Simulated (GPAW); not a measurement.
# Near-edge structure at the Si K edge of SiOs (Pm-3m), part 2 of 2

Aim: the near-edge shape at the Si K edge of SiOs (Pm-3m), and what the core hole does to it.

GPAW 26.7.0; X-ray absorption from dipole matrix elements to empty bands, plane-wave PAW LDA.

So far. Step 2 (The field without a hole): The mesh shows no gap, so the system is treated as a metal and the core electron is put at the Fermi level (neutral cell). Step 3 (Spectrum without a core hole, Si atom 2): Main maxima below 24 eV (height): 1.3 eV (0.98), 3.3 eV (0.91), 6.5 eV (2.28), 10.5 eV (1.22) and 13.0 eV (1.14). A K edge sees empty p states on the absorber.

## Step 5: Spectrum with XCH, Si atom 2

The holes are 6.6 Å apart. In GPAW the data set carries the hole's charge, so charge=0 means a charged cell and charge=-1 a neutral one. The excited electron is kept in the cell, where it fills the lowest empty states and screens the hole. After the field has converged, empty bands are computed with the density fixed and the dipole matrix elements are summed.

The input, xas.py:

```python
import numpy as np
from ase import Atoms
from ase.parallel import parprint, paropen
from gpaw import GPAW, PW, FermiDirac, Mixer, MixerDif, setup_paths
from gpaw.test import gen
setup_paths.insert(0, '.')
gen('Si', name='fch1s', xcname='LDA', corehole=(1, 0, 1), write_xml=True)
from gpaw.mpi import world
world.barrier()

atoms = Atoms('Os9Si9',
    cell=[[2.937789, 0, 5.875578],
     [-5.875578, 2.937789, 0],
     [0, -5.875578, 2.937789]],
    scaled_positions=[[0, 0, 0],
     [0.44444444, 0.22222222, 0.11111111],
     [0.33333333, 0.66666667, 0.33333333],
     [0.22222222, 0.11111111, 0.55555556],
     [0.88888889, 0.44444444, 0.22222222],
     [0.11111111, 0.55555556, 0.77777778],
     [0.77777778, 0.88888889, 0.44444444],
     [0.66666667, 0.33333333, 0.66666667],
     [0.55555556, 0.77777778, 0.88888889],
     [0.38888889, 0.94444444, 0.72222222],
     [0.83333333, 0.16666667, 0.83333333],
     [0.72222222, 0.61111111, 0.05555556],
     [0.61111111, 0.05555556, 0.27777778],
     [0.27777778, 0.38888889, 0.94444444],
     [0.5, 0.5, 0.5],
     [0.16666667, 0.83333333, 0.16666667],
     [0.05555556, 0.27777778, 0.38888889],
     [0.94444444, 0.72222222, 0.61111111]],
    pbc=True)
atoms.calc = calc = GPAW(legacy_gpaw=True, mode=PW(430), xc='LDA', setups={9: 'fch1s'},
    kpts={'size': (4, 4, 4), 'gamma': True}, occupations=FermiDirac(0.1),
    charge=-1, mixer=Mixer(0.1, 5, 50), maxiter=150,
    convergence={'density': 0.0001}, txt='scf.txt')
energy = atoms.get_potential_energy() + calc.get_reference_energy()
ef = calc.get_fermi_level()
out = dict(energy=energy, fermi=ef, forces=atoms.get_forces().tolist())
parprint(f'all-electron energy {energy:.4f} eV, Fermi level {ef:.4f} eV')
ev = np.array([[calc.get_eigenvalues(k, s) for k in range(len(calc.get_ibz_k_points()))] for s in range(calc.get_number_of_spins())])
out['homo'], out['lumo'], out['counts'] = ev[ev < ef].max(), ev[ev > ef].min(), sorted(set((ev < ef).sum((0, 2)).tolist()))
out['filled'] = (ev[:, 0] < ef).sum(1).tolist()

from ase.units import Ha
from gpaw.xas import dipole_matrix_elements
nb = int(calc.get_number_of_electrons() / 2) + 183
top, nb = nb, nb + 8 + nb // 12
nscf = calc.fixed_density(kpts={'size': (6, 6, 6), 'gamma': True}, nbands=nb,
    convergence={'bands': top, 'eigenstates': 1e-5}, maxiter=60, txt='nscf.txt')
cell = atoms.cell.array
ops = [cell.T @ U.T @ np.linalg.inv(cell.T) for U in nscf.wfs.kd.symmetry.op_scc]
E = np.arange(-6, 34, 0.1)
fwhm = np.interp(E, [4, 25], [0.9, 3.5])
Y, X, zero, highest = 0, 0, 1e9, 1e9
for spin in range(nscf.get_number_of_spins()):
    wfs = nscf.wfs
    A = dipole_matrix_elements(wfs.setups[9])
    eps = np.zeros((wfs.kd.nibzkpts, nb))
    d = np.zeros((3, A.shape[1], wfs.kd.nibzkpts, nb), complex)
    for kpt in wfs.kpt_u:
        if kpt.s == spin and 9 in kpt.P_ani:
            eps[kpt.k] = kpt.eps_n * Ha
            d[:, :, kpt.k] = (kpt.weight * wfs.nspins / 2) ** 0.5 * np.inner(A, kpt.P_ani[9])
    world.sum(eps)
    world.sum(d)
    T = np.einsum('amkn,bmkn->abkn', d, d.conj()).real
    T = sum(np.einsum('ai,ijkn,bj->abkn', R, T, R) for R in ops) / len(ops)
    empty = eps > ef
    zero, highest = min(zero, eps[empty].min()), min(highest, eps[:, top - 1].min())
    lines = [(eps, T, empty)] if spin == 0 else lines + [(eps, T, empty)]
for eps, T, empty in lines:
    f = np.einsum('aakn->akn', T).reshape(3, -1)
    x = eps.ravel() - zero
    w = np.interp(x, E, fwhm) / 2.35482
    g = np.exp(-0.5 * ((E[:, None] - x) / w) ** 2) / (w * (2 * np.pi) ** 0.5)
    Y = Y + (f * empty.ravel()) @ g.T
    X = X + (f * ~empty.ravel()) @ g.T
out.update(E=E.round(2).tolist(), xas=Y.tolist(), xes=X.tolist(), zero=zero, valid=highest - zero, nk=len(eps), nb=nb)
for i in range(0, len(E), 10):
    parprint(f'{E[i]:7.2f}', *(f'{v:10.3e}' for v in Y[:, i]))
import json
with paropen('out.json', 'w') as f:
    json.dump(out, f)
```

Command:

```
$ OMP_NUM_THREADS=1 mpirun -n 4 gpaw python xas.py
```

Numbers of over 12 decimals in the logs are rounded to 6 here.

Log:

```text
Input parameters:
  charge: -1
  convergence: {density: 0.0001}
  kpts: {gamma: True,
         size: (4, 4, 4)}
  maxiter: 150
  mixer: {backend: pulay,
          beta: 0.1,
          method: separate,
          nmaxold: 5,
          weight: 50}
  mode: {ecut: 430.0,
         name: pw}
  occupations: {fixmagmom: False,
                name: fermi-dirac,
                width: 0.1}
  setups: {9: fch1s}

Initialize ...

[... PAW data sets ...]

Reference energy: -4286789.190224  # eV

Spin-paired calculation

[... convergence settings ...]
Symmetries present (total): 1
  [... symmetry matrices ...]

64 k-points: 4 x 4 x 4 Monkhorst-Pack grid + [1/8,1/8,1/8]
36 k-points in the irreducible part of the Brillouin zone
       k-points in crystal coordinates                weights
   0:     0.00000000    0.00000000    0.00000000          1/64
   1:     0.00000000    0.00000000    0.25000000          2/64
   2:     0.00000000    0.00000000    0.50000000          1/64
   3:     0.00000000    0.25000000   -0.25000000          2/64
   4:     0.00000000    0.25000000    0.00000000          2/64
   5:     0.00000000    0.25000000    0.25000000          2/64
   6:     0.00000000    0.25000000    0.50000000          2/64
   7:     0.00000000    0.50000000    0.00000000          1/64
   8:     0.00000000    0.50000000    0.25000000          2/64
   9:     0.00000000    0.50000000    0.50000000          1/64
          ...
  35:     0.50000000    0.50000000    0.50000000          1/64

Wave functions: Plane wave expansion
  Cutoff energy: 430.000 eV
  Number of coefficients (min, max): 4542, 4654
  Pulay-stress correction: 0.000000 eV/Ang^3 (de/decut=0.000000)
  Using FFTW library
  Wavefunction extrapolation:
    Improved wavefunction reuse through dual PAW basis

Occupation numbers: Fermi-Dirac:
  width: 0.1000  # eV

Eigensolver
   Davidson(niter=2)

Densities:
  Coarse grid: 32*32*32 grid
  Fine grid: 64*64*64 grid
  Total Charge: 0.000000

Density mixing:
  Method: separate
  Backend: pulay
  Linear mixing parameter: 0.1
  old densities: 5
  Width of damping distribution: 1.1
  Damping of long wavelength oscillations: 50

[... Hamiltonian set-up ...]
Number of atoms: 18
Number of atomic orbitals: 144
Number of bands in calculation: 102
Number of valence electrons: 163
Bands to converge: occupied

... initialized

Initializing position-dependent things.

Density initialized from atomic densities
Creating initial wave functions:
  102 bands from LCAO basis set

                Si
             Os     Os
                  Si Si
            Os     Os
         Si     Si     Si
             Os     Os
           Si Si
            Os     Os
                Si
                    Os

Atomic positions and initial magnetic moments

Positions:
   0 Os     0.000000    0.000000    0.000000    ( 0.0000,  0.0000,  0.0000)
   1 Os     0.000000    0.000000    2.937789    ( 0.0000,  0.0000,  0.0000)
   2 Os    -2.937789    0.000000    2.937789    ( 0.0000,  0.0000,  0.0000)
   3 Os     0.000000   -2.937789    2.937789    ( 0.0000,  0.0000,  0.0000)
   4 Os     0.000000    0.000000    5.875578    ( 0.0000,  0.0000,  0.0000)
   5 Os    -2.937789   -2.937789    2.937789    ( 0.0000,  0.0000,  0.0000)
   6 Os    -2.937789    0.000000    5.875578    ( 0.0000,  0.0000,  0.0000)
[...]
15 Si    -4.406683    1.468894    1.468895    ( 0.0000,  0.0000,  0.0000)
  16 Si    -1.468894   -1.468894    1.468895    ( 0.0000,  0.0000,  0.0000)
  17 Si    -1.468895   -1.468894    7.344472    ( 0.0000,  0.0000,  0.0000)

Unit cell:
           periodic     x           y           z      points  spacing
  1. axis:    yes    2.937789    0.000000    5.875578    32     0.1803
  2. axis:    yes   -5.875578    2.937789    0.000000    32     0.1803
  3. axis:    yes    0.000000   -5.875578    2.937789    32     0.1803

  Lengths:   6.569096   6.569096   6.569096
  Angles:  113.578178  66.421822 113.578178

Effective grid spacing dv^(1/3) = 0.1910

iter:   1  -186.518225
iter:   2  -184.858359   -0.56  -1.24
iter:   3  -183.643678   -1.14  -1.30
iter:   4  -183.560434   -2.00  -1.43
iter:   5  -183.705194   -1.86  -1.49
iter:   6  -183.643180   -2.14  -2.20
iter:   7  -183.712735c  -2.42  -2.24
iter:   8  -183.637960c  -2.52  -2.17
iter:   9  -183.571009   -2.71  -2.23
iter:  10  -183.565475c  -3.08  -2.47
iter:  11  -183.564387c  -3.73  -2.72
iter:  12  -183.564283c  -4.60  -3.33
iter:  13  -183.564253c  -5.51  -3.42
iter:  14  -183.564158c  -5.18  -3.47
iter:  15  -183.564075c  -5.35  -3.64
iter:  16  -183.564035c  -6.27  -3.83
iter:  17  -183.564030c  -6.79  -4.11c
iter:  18  -183.564029c  -6.75  -4.21c
iter:  19  -183.564026c  -7.28  -4.50c
iter:  20  -183.564028c  -8.49c -4.57c

Converged after 20 iterations.

Dipole moment: (-1.001302, 0.472051, 0.004201) |e|*Ang

Energy contributions relative to reference atoms: (reference = -4286789.190224)

Kinetic:       +134.523032
Potential:     -107.702666
External:        +0.000000
XC:            -207.293315
Entropy (-ST):   -0.098124
Local:           -3.042016
SIC:             +0.000000
--------------------------
Free energy:   -183.613090
Extrapolated:  -183.564028

Showing only first 2 kpts
 Kpt  Band  Eigenvalues  Occupancy
  0    79     13.54075    1.99923
  0    80     13.54277    1.99921
  0    81     14.12547    1.76380
  0    82     14.46506    0.40033

  1    79     13.48014    1.99958
  1    80     13.49801    1.99950
  1    81     13.87541    1.97827
[...]
Fermi level: 14.32653

No gap
No difference between direct/indirect transitions

Forces in eV/Ang:
  0 Os    0.11634    0.12159    0.09679
  1 Os    0.12159    0.09679   -0.11634
  2 Os   -0.12159   -0.09679    0.11634
  3 Os    0.10803   -0.10803    0.10803
  4 Os    0.00000   -0.00000    0.00000
  5 Os   -0.09679    0.11634    0.12159
  6 Os   -0.11634   -0.12159   -0.09679
[...]
15 Si   -0.00023   -0.19867   -0.04468
 16 Si   -0.00097    0.00097   -0.00097
 17 Si    0.04468   -0.00023   -0.19867
Scalar-relativistic atomic LDA calculation for Si (Silicon, Z=14)
Core hole in 1s state (1s occupation: 1.0)
450 radial gridpoints.
|------------------------------------------------|
|------------------------------------------------|
[... the atom generator's iteration count ...]

Energy contributions:
-------------------------
Kinetic:     +220.780583
XC:           -16.024777
Potential:   -425.439960
-------------------------
Total:       -220.684154

state      eigenvalue         ekin         rmax
-----------------------------------------------
1s^1.0 :   -70.908741    95.421565        0.072
2s^2.0 :    -6.456485    14.802915        0.434
2p^6.0 :    -4.992185    14.606350        0.356
3s^2.0 :    -0.832237     2.282916        1.576
3p^2.0 :    -0.531202     1.774628        1.742
-----------------------------------------------
(units: Bohr and Hartree)

Generating PAW setup
Kinetic energy of the core from tauc = 213.098295270902
Cutoffs:
rc(s)=2.000
rc(p)=2.000
rc(d)=2.000
rc(vbar)=1.800
rc(comp)=2.000
rc(nct)=2.000

Kinetic energy of the core states: 212.665494
Charge: 1.0
Core electrons: 9.0
Valence electrons: 4.0
Pseudo-core charge: 0.076274
Shape function alpha=2.500
Pseudo-electron charge 4.459138
state    eigenvalue         norm
--------------------------------
3s(2) :    -0.832237     1.189334
*s    :     0.167763
3p(2) :    -0.531202     1.002098
*p    :     0.468798
*d    :     0.000000
--------------------------------

Diagonalizing with gridspacing h=0.050

state   all-electron     PAW
-------------------------------
3s:      -0.832237    -0.832487
3p:      -0.531202    -0.531501
*d:                   -0.147046
*f:                   -0.019078
-------------------------------
all-electron energy -4286972.7543 eV, Fermi level 14.3265 eV
[...]
31.00  4.712e-06  4.712e-06  4.712e-06
  32.00  4.566e-06  4.566e-06  4.566e-06
  33.00  4.344e-06  4.344e-06  4.344e-06
```

Run time: 38 min. Hardware: 4 MPI ranks of Arm Neoverse N1, shared host; peak memory 1.4 GiB; 2.6 h of CPU time.

The Si K spectrum, Si atom 2, excited-electron core hole (neutral cell) (energy from the lowest empty level; intensity scaled to a mean of 1 over the first 20 eV):

```
E (eV)  intensity
  -2.0       0.00
  -1.4       0.00
  -0.8       0.01
  -0.2       0.20
   0.4       0.99
   1.0       1.86
   1.6       1.43
   2.2       1.18
   2.8       1.33
   3.4       1.41
   4.0       1.64
   4.6       1.85
   5.2       2.09
   5.8       2.13
   6.4       1.70
   7.0       0.98
   7.6       0.58
   8.2       0.58
   8.8       0.74
   9.4       0.92
  10.0       1.02
  10.6       0.98
  11.2       0.89
  11.8       0.86
  12.4       0.87
  13.0       0.87
  13.6       0.83
  14.2       0.78
  14.8       0.72
  15.4       0.67
  16.0       0.63
  16.6       0.57
  17.2       0.51
  17.8       0.45
  18.4       0.40
  19.0       0.34
  19.6       0.31
  20.2       0.29
  20.8       0.31
  21.4       0.36
  22.0       0.43
  22.6       0.54
  23.2       0.67
  23.8       0.81
  24.4       0.95
  25.0       1.06
  25.6       1.11
  26.2       1.10
  26.8       1.05
  27.4       0.99
  28.0       0.93
  28.6       0.88
  29.2       0.86
  29.8       0.84
  30.4       0.83
  31.0       0.82
  31.6       0.80
```

Main maxima below 24 eV (height): 1.1 eV (1.87), 5.6 eV (2.16) and 10.1 eV (1.02). 

The total-energy difference is 1844.37 eV. One term is added: -14.86 eV, since the hole is spin-paired here and a spin-polarised one costs that much less in the free atom (computed apart). The photon energy is then 1829.51 eV. The tabulated edge of the element is 1839 eV. The functional leaves an error in such absolute values: in the free atom LDA prices this hole 7.8 eV below PBE (computed apart), and PBE is itself good to a few eV.

## Step 6: With and without the hole

Both curves are counted from their own zero, so only the shift of weight within the empty states shows.

```
E (eV)  no hole   XCH
  -2.0     0.00  0.00
  -1.0     0.00  0.00
   0.0     0.19  0.39
   1.0     0.90  1.86
   2.0     0.80  1.19
   3.0     0.84  1.36
   4.0     0.87  1.64
   5.0     1.30  2.01
   6.0     2.01  2.04
   7.0     2.00  0.98
   8.0     0.88  0.55
   9.0     0.81  0.80
  10.0     1.15  1.02
  11.0     1.16  0.92
  12.0     1.06  0.86
  13.0     1.14  0.87
  14.0     1.06  0.80
  15.0     0.98  0.71
  16.0     0.89  0.63
  17.0     0.73  0.53
  18.0     0.57  0.43
  19.0     0.43  0.34
  20.0     0.33  0.29
  21.0     0.29  0.32
  22.0     0.35  0.43
  23.0     0.48  0.62
  24.0     0.67  0.86
  25.0     0.89  1.06
  26.0     1.02  1.11
  27.0     1.03  1.03
  28.0     0.97  0.93
  29.0     0.94  0.86
  30.0     0.93  0.84
  31.0     0.90  0.82
  32.0     0.87  0.79
```

With each curve scaled to its own mean, the area from −2 to 6 eV with the hole is 9.5 against 5.9, and the centre of weight from −1 to 20 eV moves by -1.5 eV: the hole pulls the absorber's empty states down.

## Step 7: Outcome

| Property | Result |
| --- | --- |
| absorber and edge | Si K, atom 2 of the ground-state input (counted from 1) |
| surroundings | 8 Os at 2.54 Å and 6 Si at 2.94 Å (cube and octahedron, as in bcc, site symmetry m-3m) |
| highest intensity below 16 eV | 5.6 eV above the zero, height 2.16 |
| photon energy of the zero, with the added terms | 1829.5 eV (raw 1844.4 eV; LDA puts this hole about 8 eV below PBE, itself good to a few eV) |

The Si K edge of atom 2, with 8 Os at 2.54 Å and 6 Si at 2.94 Å (cube and octahedron, as in bcc, site symmetry m-3m), has its highest intensity of the first 16 eV at 5.6 eV above the zero, near 1835 eV in photon energy (LDA puts this hole about 8 eV below PBE, itself good to a few eV), 2.2 times the mean level of the first 20 eV (Gaussian full width 0.9 eV up to 4 eV, rising linearly to 3.5 eV at 25 eV). With each curve scaled to its own mean, the area from −2 to 6 eV with the hole is 9.5 against 5.9, and the centre of weight from −1 to 20 eV moves by -1.5 eV: the hole pulls the absorber's empty states down. The structure is a computed Materials Project entry and may be a hypothetical form.

[Banner, clock and machine lines of the logs are left out without a mark of their own.]

[Logs are printed without paths, hosts, clocks, repeated set-up lines and the standing remarks that a program may print on its own settings, such as how far it seeks lower states.]

[Hosts, paths, dates, database ids (printed as entryN), source tags and the programs' standing remarks are cut or masked in the printed files.]

[Lists of maxima count a maximum above −3 eV only where it reaches 4 % of the highest in the window and stands out from its surroundings by 2 % of it (1.5 % where it reaches 55 %); shoulders and weaker maxima are passed over, and of the rest the first, up to two pre-edge ones and the few strongest are named.]
